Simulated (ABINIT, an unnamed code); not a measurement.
MgS (F-43m), treated twice.

It takes space group F-43m (No. 216, cubic). Conventional cell: a = 5.666 Å, b = 5.666 Å, c = 5.666 Å, α = 90.00°, β = 90.00°, γ = 90.00°. Mg has 4 S at 2.45 Å nearest. S has 4 Mg at 2.45 Å nearest. Farther neighbours and most contacts between anions are not listed.

```xyz
2
Lattice="0.0000 2.8331 2.8331 2.8331 0.0000 2.8331 2.8331 2.8331 0.0000" Properties=species:S:1:pos:R:3 pbc="T T T"
Mg    0.0000    0.0000    0.0000
S     4.2497    4.2497    4.2497
```

The cell and positions are those that the Materials Project relaxed with its own functionals (PBE, PBE+U or r2SCAN), kept fixed. This is not the form that MgS usually takes at ambient conditions.

The first (ABINIT, G0W0 on LDA, norm-conserving files, 4×4×4 mesh, 38 bands, screening to 114.3 eV, Godby-Needs plasmon pole) moved the gap on the mesh from 3.17 eV to 4.93 eV.

**Question.** What gap does the second give (unnamed code, G0W0 on LDA, norm-conserving files, 4×4×4 mesh, 38 bands, screening to 114.29 eV, Godby-Needs plasmon pole)?

4.91 eV, that is −0.01 eV from the first. The unnamed code solves the quasiparticle equation, where the first program linearises it; linearised, the unnamed code gives 4.926 eV. The starting gaps are 3.165 eV and 3.157 eV, so the corrections differ by −0.005 eV. No run here separates the causes.

In the G0W0 run levels were corrected at 1 k point alone, so a gap called «on the mesh» is the least over those, and an edge elsewhere would be missed.

The 4×4×4 mesh is coarse for this cell (its supercell is 16 Å along the shortest edge). The RPA ε∞ on it, from the LDA start, is 4.38; such meshes misread the long-range screening, most where the gap is narrow.

Measured cost of this study's runs, whether or not they are used above (LDA, MgS, 2 atoms), all on 1 thread of Arm Neoverse V1, shared host:

| program | run | k-mesh | cutoff | bands | empty bands | screening cutoff | frequencies | wall time |
| --- | --- | --- | --- | --- | --- | --- | --- | --- |
| unnamed code | G0W0 | 4×4×4 | 1034 eV | – | 30 | 114.3 eV | plasmon pole | 7.3 s |

Each time is that of one step. Some steps read the files of earlier runs, which need not all be listed here.

[Paths, hosts, dates, memory and timing lines, banners, echoed tables and standing remarks are left out of the program output.]

[Logs are printed without paths, hosts, clocks, repeated set-up lines and the standing remarks that a program may print on its own settings, such as how far it seeks lower states.]

[Runs of the session that timed out or met a known fault of the program may be left out.]

[Hosts, paths, dates, database ids (printed as entryN), source tags and the programs' standing remarks are cut or masked in the printed files.]

[G0W0 gaps are taken among the corrected bands and points alone; a level outside them can change the order at an edge.]

[Where the unnamed code stands beside ABINIT at settings called matched, ABINIT's density can come from a denser mesh and the files from another edition; pairs whose starting gaps differed by over 0.03 eV were left out, so agreement reads better than it is.]
